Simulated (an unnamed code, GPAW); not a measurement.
## MoS2 sheet: optical absorption

Wanted: the polarisability per area and the absorbance of a MoS2 sheet. The cell is first relaxed with the unnamed code.

Method: DFT, PBE, plane-wave PAW (GPAW data sets), scalar-relativistic, RPA, optical limit, in GPAW 26.7.0.

### Step 1. The structure

The cell holds 3 atoms: 1 Mo and 2 S. Its edges and angles: a = 3.171 Å, b = 3.171 Å, c = 29.915 Å, α = 90.0°, β = 90.0°, γ = 60.0°. It derives from MoS2. One layer cut from layered MoS2. Vacuum lies along c. The height across the vacuum is the one that the program set for its solve, not the one typed.

### Step 2. Relaxation

The structure was built or cut out here, so it is relaxed before any spectrum is computed.

This step: DFT, PBE, plane-wave PAW, default files, scalar-relativistic, relaxation (unnamed code).

Contents of input.yaml:

```yaml
crystal:
  lattice:
    - [3.171, 0.0, 0.0]
    - [1.5855, 2.74616656, 0.0]
    - [0.0, 0.0, 19.05749833]
  atoms:
    - { symbol: Mo, position: [0.33333333, 0.33333333, 0.5] }
    - { symbol: S, position: [0.0, 0.0, 0.41978227] }
    - { symbol: S, position: [0.66666667, 0.66666667, 0.58021773] }
  periodic: [true, true, false]
kpoints:
  mp_grid: { grid: [8, 8, 1] }
scf:
  occupations: { method: fermi_dirac, width: 0.05 }
hamiltonian:
  xc: pbe
output:
  forces: true
  stress: true
relax:
  f_tol: 0.02
  max_steps: 50
  cell: {}
```

The run is started by

```
dft run input.yaml --threads 1 --pin off --max-ram 4096MiB --backend cpu --events-out ev --progress --plain --runs-dir out
```

Numbers of over 12 decimals in the logs are rounded to 6 here.

What it wrote:

```text
Warning: crystal.periodic: the lattice vector that does not repeat stood 0.000° off the slab's normal, 19.057 Å along it as the deck builds it. The run solves the slab on a vector along the normal, 29.915 Å long, with every atom where it was (on the deck's vector they left 16.00 Å outside them, and the widest stretch free of ions among them is 1.53 Å). A fractional position that the run reports is one of the run's ce [...]
crystal.periodic: the lattice vector that does not repeat stood 0.000° off the slab's normal, 19.057 Å along it as the deck builds it. The run solves the slab on a vector along the normal, 29.915 Å long, with every atom where it was (on the deck's vector they left 16.00 Å outside them, and the widest stretch free of ions among them is 1.53 Å). A fractional position that the run reports is one of the run's cell, which [...]
Engine: dft, aarch64-unknown-linux-gnu
Pseudopotentials: kind: paw
Pseudopotential: Mo, paw, valence charge 14, recommended cutoff 420 eV (normal), Mo.paw
Pseudopotential: S, paw, valence charge 6, recommended cutoff 420 eV (normal), S.paw
Functional definition: PBE
  parameter kappa = 0.804
  parameter beta = 0.066725
  exchange = pbe_x(kappa = kappa, mu = beta*pi^2/3)
  correlation = pbe_c(beta = beta)
Crystal: 3 atoms, lattice volume = 260.503 Å³
Basis set: ecut = 420 eV, 5043 PW (Γ), exchange–correlation on 48×48×400 points (8 copies of the dense FFT grid, shifted against one another)
Bands: 17, of which v1, the nominal top of the filled ones, is band 13 counted from 1 (12 counted from 0)
Symmetry: 12 space group operations
Space group: P-3m1 (ITA 164), of the structure as read, at distance tolerance 6.4e-5 Å
k-points: 10 of 64
Non-local potential: Mo, projectors of the file, l = 0: 3, l = 1: 2, l = 2: 2, l = 3: 1
Non-local potential: S, projectors of the file, l = 0: 2, l = 1: 2, l = 2: 2
PAW form: soft (Blöchl's): semilocal exchange-correlation on the pseudo side does not see the compensation charge
PAW one-centre angular grid: Mo, 590 points (default); XC on 64 Gauss nodes
PAW one-centre angular grid: S, 110 points (default); XC on 64 Gauss nodes
Initial density: superposition of atomic densities (neutral atoms: chi_scale 0, normalization atom), corrected by the library's trained network
Initial wavefunctions: pseudopotential atomic-orbital guess
Functional: x = pbe(κ = 0.804, μ = 0.219515), c = pbe(β = 0.066725)
SCF iter   1: F=—  HF=-6761.900105 eV  |F-HF|=—  |Δ(HF+E_count)|=         —  Δρ=3.24e-3  dr2=1.47e-2  ethr=1.77e-3  ⟨swp⟩=15.3  Hψ=1711  notcnv=0
preconditioner: auto → LDOS  [insulator: Δε(μ)=0.230 eV  Ē_g=8.058 eV  σ=0.050 eV  W_gap=0.75  n_scr=16 (ndim 8)  ℏωp=9.8 eV  f_vac=0.767  D(μ)=1.46/eV (n_scr^D=8)  ε∞_Penn≈2.5  β→1.0]
SCF iter   2: F=—  HF=-6761.899873 eV  |F-HF|=—  |Δ(HF+E_count)|=   2.31e-4  Δρ=1.58e-3  dr2=6.98e-3  ethr=5.64e-5  ⟨swp⟩=3.1  Hψ=544  notcnv=0
SCF iter   3: F=—  HF=-6761.897928 eV  |F-HF|=—  |Δ(HF+E_count)|=   1.94e-3  Δρ=2.12e-4  dr2=1.14e-4  ethr=2.69e-5  ⟨swp⟩=3.2  Hψ=363  notcnv=0
SCF iter   4: F=—  HF=-6761.897963 eV  |F-HF|=—  |Δ(HF+E_count)|=   3.42e-5  Δρ=7.10e-5  dr2=1.62e-5  ethr=4.37e-7  ⟨swp⟩=4.0  Hψ=433  notcnv=0
SCF iter   5: F=—  HF=-6761.897824 eV  |F-HF|=—  |Δ(HF+E_count)|=   1.39e-4  Δρ=1.36e-5  dr2=2.62e-7  ethr=6.23e-8  ⟨swp⟩=2.7  Hψ=324  notcnv=0
SCF iter   6: F=-6761.897825 eV  HF=-6761.897825 eV  |F-HF|=8.76e-8  |Δ(HF+E_count)|=   1.31e-6  Δρ=2.94e-6  dr2=1.53e-8  ethr=3.85e-10  ⟨swp⟩=8.1  Hψ=973  notcnv=0
SCF 1 converged in 6 iterations: F = -6761.897825 eV  dr2 = 1.53e-8
  greatest PAW one-centre occupation: 0.998 electrons in one spin orbital (limit 2), on the Mo atom at site 0 (counted from 0), in its partial waves of l = 0
relax step   1: F+E_penalty+E_count = -6761.89782491 eV  Δ(F+E_penalty+E_count) = +0.000e0 eV  max|allowed force component| = 1.036e0 eV/Å  Δτ_max = 0.0000 Å  P = +4.076 N/m  Ω = 260.503 Å³  fix = [c, alpha, beta]  reactions: c +0.000 N/m  (6 SCF iters, dr2 threshold 1.00e-7 eV, accepted)
Crystal: 3 atoms, lattice volume = 263.814 Å³
Basis set: ecut = 420 eV, 5223 PW (Γ), exchange–correlation on 48×48×400 points (8 copies of the dense FFT grid, shifted against one another)
Initial density: handed on by an earlier stage of this run
Initial wavefunctions: those handed on with the density
iter 1 solved again at ethr=2.01e-4 eV; its pass at ethr=3.10e-3 eV (dr2=5.23e-2 eV) is discarded
SCF iter   1: F=—  HF=-6761.971883 eV  |F-HF|=—  |Δ(HF+E_count)|=         —  Δρ=2.66e-3  dr2=4.69e-2  ethr=2.01e-4  ⟨swp⟩=2.0  Hψ=1512  notcnv=0
preconditioner: auto → LDOS  [metal: Δε(μ)=0.104 eV  Ē_g=7.764 eV  σ=0.050 eV  W_gap=0.43  n_scr=16 (ndim 8)  ℏωp=9.7 eV  f_vac=0.763  D(μ)=2.18/eV (n_scr^D=10)  β→1.0]
SCF iter   2: F=—  HF=-6761.964847 eV  |F-HF|=—  |Δ(HF+E_count)|=   7.04e-3  Δρ=8.03e-4  dr2=1.01e-3  ethr=1.80e-4  ⟨swp⟩=2.1  Hψ=255  notcnv=0
SCF iter   3: F=—  HF=-6761.965519 eV  |F-HF|=—  |Δ(HF+E_count)|=   6.73e-4  Δρ=1.81e-4  dr2=8.33e-5  ethr=3.90e-6  ⟨swp⟩=2.9  Hψ=374  notcnv=0
SCF iter   4: F=—  HF=-6761.965403 eV  |F-HF|=—  |Δ(HF+E_count)|=   1.16e-4  Δρ=6.61e-5  dr2=1.07e-5  ethr=3.20e-7  ⟨swp⟩=3.5  Hψ=395  notcnv=0
SCF iter   5: F=—  HF=-6761.965402 eV  |F-HF|=—  |Δ(HF+E_count)|=   9.08e-7  Δρ=1.34e-5  dr2=5.31e-7  ethr=4.10e-8  ⟨swp⟩=3.3  Hψ=362  notcnv=0
SCF iter   6: F=-6761.965402 eV  HF=-6761.965402 eV  |F-HF|=7.90e-9  |Δ(HF+E_count)|=   4.13e-7  Δρ=5.53e-6  dr2=1.23e-7  ethr=1.15e-9  ⟨swp⟩=7.9  Hψ=916  notcnv=0
SCF 2 converged in 6 iterations: F = -6761.965402 eV  dr2 = 1.23e-7
relax step   2: F+E_penalty+E_count = -6761.96540235 eV  Δ(F+E_penalty+E_count) = -6.758e-2 eV  max|allowed force component| = 1.568e-1 eV/Å  Δτ_max = 0.0650 Å  P = -0.222 N/m  Ω = 263.814 Å³  energy of the carried Pulay correction = -8.308e-5 eV  fix = [c, alpha, beta]  reactions: c -0.000 N/m  (6 SCF iters, dr2 threshold 3.00e-7 eV, accepted)
Crystal: 3 atoms, lattice volume = 264.893 Å³
Basis set: ecut = 420 eV, 5259 PW (Γ), exchange–correlation on 48×48×400 points (8 copies of the dense FFT grid, shifted against one another)
iter 1 solved again at ethr=2.55e-6 eV; its pass at ethr=3.10e-3 eV (dr2=6.64e-4 eV) is discarded
SCF iter   1: F=—  HF=-6761.967618 eV  |F-HF|=—  |Δ(HF+E_count)|=         —  Δρ=4.51e-4  dr2=7.01e-4  ethr=2.55e-6  ⟨swp⟩=4.5  Hψ=1600  notcnv=0
preconditioner: auto → LDOS  [insulator: Δε(μ)=0.167 eV  Ē_g=7.753 eV  σ=0.050 eV  W_gap=0.63  n_scr=16 (ndim 8)  ℏωp=9.7 eV  f_vac=0.765  D(μ)=1.85/eV (n_scr^D=10)  ε∞_Penn≈2.6  β→1.0]
SCF iter   2: F=—  HF=-6761.967500 eV  |F-HF|=—  |Δ(HF+E_count)|=   1.17e-4  Δρ=1.63e-4  dr2=5.18e-5  ethr=2.55e-6  ⟨swp⟩=3.0  Hψ=281  notcnv=0
SCF iter   3: F=—  HF=-6761.967377 eV  |F-HF|=—  |Δ(HF+E_count)|=   1.23e-4  Δρ=4.18e-5  dr2=5.66e-6  ethr=1.99e-7  ⟨swp⟩=3.9  Hψ=436  notcnv=0
SCF iter   4: F=—  HF=-6761.967378 eV  |F-HF|=—  |Δ(HF+E_count)|=   3.15e-7  Δρ=1.03e-5  dr2=5.42e-7  ethr=2.18e-8  ⟨swp⟩=2.7  Hψ=322  notcnv=0
SCF iter   5: F=-6761.967378 eV  HF=-6761.967378 eV  |F-HF|=1.13e-7  |Δ(HF+E_count)|=   2.28e-7  Δρ=2.69e-6  dr2=1.32e-8  ethr=1.15e-9  ⟨swp⟩=7.0  Hψ=825  notcnv=0
SCF 3 converged in 5 iterations: F = -6761.967378 eV  dr2 = 1.32e-8
relax step   3: F+E_penalty+E_count = -6761.96737803 eV  Δ(F+E_penalty+E_count) = -1.976e-3 eV  max|allowed force component| = 1.237e-2 eV/Å  Δτ_max = 0.0132 Å  P = +0.009 N/m  Ω = 264.893 Å³  energy of the carried Pulay correction = -1.099e-4 eV  fix = [c, alpha, beta]  reactions: c +0.000 N/m  (5 SCF iters, dr2 threshold 3.00e-7 eV, accepted)
Initial wavefunctions: pseudopotential atomic-orbital guess (no wavefunctions were taken with the density)
iter 1 solved again at ethr=1.38e-7 eV; its pass at ethr=3.10e-3 eV (dr2=3.59e-5 eV) is discarded
SCF iter   1: F=—  HF=-6761.967253 eV  |F-HF|=—  |Δ(HF+E_count)|=         —  Δρ=3.03e-5  dr2=9.65e-8  ethr=1.38e-7  ⟨swp⟩=6.6  Hψ=2521  notcnv=0
preconditioner: auto → LDOS  [insulator: Δε(μ)=0.164 eV  Ē_g=7.758 eV  σ=0.050 eV  W_gap=0.62  n_scr=16 (ndim 8)  ℏωp=9.7 eV  f_vac=0.765  D(μ)=1.88/eV (n_scr^D=10)  ε∞_Penn≈2.6  β→1.0]
SCF iter   2: F=—  HF=-6761.967476 eV  |F-HF|=—  |Δ(HF+E_count)|=   2.24e-4  Δρ=2.10e-6  dr2=1.28e-8  ethr=3.71e-10  ⟨swp⟩=4.9  Hψ=534  notcnv=0
SCF iter   3: F=—  HF=-6761.967476 eV  |F-HF|=—  |Δ(HF+E_count)|=   3.24e-7  Δρ=6.58e-7  dr2=1.66e-9  ethr=4.92e-11  ⟨swp⟩=3.7  Hψ=402  notcnv=0
SCF iter   4: F=—  HF=-6761.967476 eV  |F-HF|=—  |Δ(HF+E_count)|=   3.13e-7  Δρ=1.48e-7  dr2=3.55e-11  ethr=6.39e-12  ⟨swp⟩=3.1  Hψ=315  notcnv=0
SCF iter   5: F=-6761.967476 eV  HF=-6761.967476 eV  |F-HF|=2.53e-9  |Δ(HF+E_count)|=   2.34e-8  Δρ=4.43e-8  dr2=4.24e-12  ethr=1.00e-12  ⟨swp⟩=10.5  Hψ=1263  notcnv=0
SCF 4 converged in 5 iterations: F = -6761.967476 eV  dr2 = 4.24e-12
relax step   4: F+E_penalty+E_count = -6761.96747648 eV  Δ(F+E_penalty+E_count) = -9.845e-5 eV  max|allowed force component| = 1.240e-2 eV/Å  Δτ_max = 0.0000 Å  P = +0.008 N/m  Ω = 264.893 Å³  fix = [c, alpha, beta]  reactions: c +0.000 N/m  stress off target by 8.27e-3 N/m on what of the cell is left free  SCF on the basis re-selected at this cell (its energy is not comparable with the rows above)  (5 SCF iters)
basis re-selected at this cell: Δ(F+E_penalty+E_count) = -9.845e-5 eV, ΔP = -0.001 N/m vs the last step (what re-selecting the basis moved, of the pressure what is left beyond the Pulay correction that the steps carried, after the strain that the cell walked since its last selection, with what the two solves' SCF thresholds leave and, on support functions, any second-order correction that the steps lacked; it is no m [...]
SCF converged after 5 iterations
Free energy (F): -6761.967476 eV
Harris-Foulkes:  -6761.967476 eV  (|F-HF|=2.53e-9)
Internal energy: -6761.951519 eV  (E = F + TS)
E sigma→0 (E₀):  -6761.959498 eV
Entropy (-TS):   -0.015957 eV (-5.319 meV/atom)
Fermi energy:    -5.101042 eV
--- Per-component energies (eV) ---
  E_band       = -575.923728
  E_kinetic    = 653.979381
  E_local      = -43502.234740  (includes V_loc(G=0)·N_el)
  E_nonlocal   = 199.364460
  E_hartree    = 21314.865512
  E_xc         = -377.373474
  E_vxc        = -403.455755  (∫ρ·V_xc dr)
  E_paw        = -4401.501882  (= ΣΔE_a)
  E_vpaw       = -153.308212  (= ΣTr[D̂ρ^β])
  E_aug_tail   = 0.000047  (compensation charges beyond the density's cutoff)
  E_ewald      = 19350.949176
  E_smearing   = -0.015957  (= −TS)
  E_closure    = 0.000000  (closes the sum)
  Σ components = -6761.967476   (vs F -6761.967476, Δ=0.00e0)
--- Forces (eV/Å), atoms counted from 1 ---
  atom   1  Mo     0.00000000     0.00000000     0.00000000
  atom   2  S     -0.00000000     0.00000000     0.01240437
  atom   3  S     -0.00000000    -0.00000000    -0.01240437
  max |Σ_I F_I| component: 9.25e-18 eV/Å
--- 2D stress c σ (N/m, compression-positive) ---
        0.008269      -0.000000      -0.000000
        0.000000       0.008269       0.000000
       -0.000000       0.000000       0.000000
  P = ½ c Tr σ = 0.0083 N/m
--- Relaxed structure (3 steps of the walk, 3 accepted, 1 SCFs on fresh bases) ---
  F+E_penalty+E_count = -6761.96747648 eV   max|allowed force component| = 1.240e-2 eV/Å   (the final SCF, on the basis selected at the relaxed cell)
  cell:  # Å, volume = 264.8926 Å³
    - [3.197607, 0, 0]
    - [1.598804, 2.769209, 0]
    - [0, 0, 29.914997]
  atoms:
    - { symbol: Mo, position: [0.333333, 0.333333, 0.318527] }
    - { symbol: S, position: [-1.8139562855227713e-18, 0, 0.265692] }
    - { symbol: S, position: [0.666667, 0.666667, 0.371363] }
```

Wall time 10 s (1 thread of Arm Neoverse V2, shared host); peak memory 0.43 GiB.

With the open boundary the program solves in a cell lengthened to 29.9 Å along the normal; volumes below are of that cell.

Relaxation path:

```
step  energy less that of the first step (eV)  largest force component (eV/Å)  volume (Å³)
   1                                   0.0000                          1.0359       260.50
   2                                  -0.0676                          0.1568       263.81
   3                                  -0.0696                          0.0124       264.89
  4*                                  -0.0697                          0.0124       264.89
```

Relaxation steps marked * repeat the geometry before them on a plane-wave basis chosen anew for their cell, so energy and pressure can jump there.

The run keeps the 12 symmetry operations that it works with, so distortions that break them were not tested.

```
cell as run  before  after  change
      a (Å)   3.171  3.198  +0.8 %
      b (Å)   3.171  3.198  +0.8 %
```

The atoms that moved most (Å, along periodic axes as changes of fractional coordinates times the final cell, across vacuum about the mean position):

```
atom     dx     dy      dz  length
  S3  0.000  0.000   0.052   0.052
  S2  0.000  0.000  -0.052   0.052
```

The relaxed structure:

```
Mo S
1.0
     3.19761    0.00000    0.00000
     1.59880    2.76921    0.00000
     0.00000    0.00000   29.91500
Mo S
1 2
Direct
  0.33333 0.33333 0.31853
  0.00000 0.00000 0.26569
  0.66667 0.66667 0.37136
```

The relaxation ends with a largest force component of 0.012 eV/Å.

[end of part 1 of 2]

[Machine, clock and banner lines and Python warnings are left out of the logs.]

[Logs are printed without paths, hosts, clocks, repeated set-up lines and the standing remarks that a program may print on its own settings, such as how far it seeks lower states.]

[Hosts, paths, dates, database ids (printed as entryN), source tags and the programs' standing remarks are cut or masked in the printed files.]
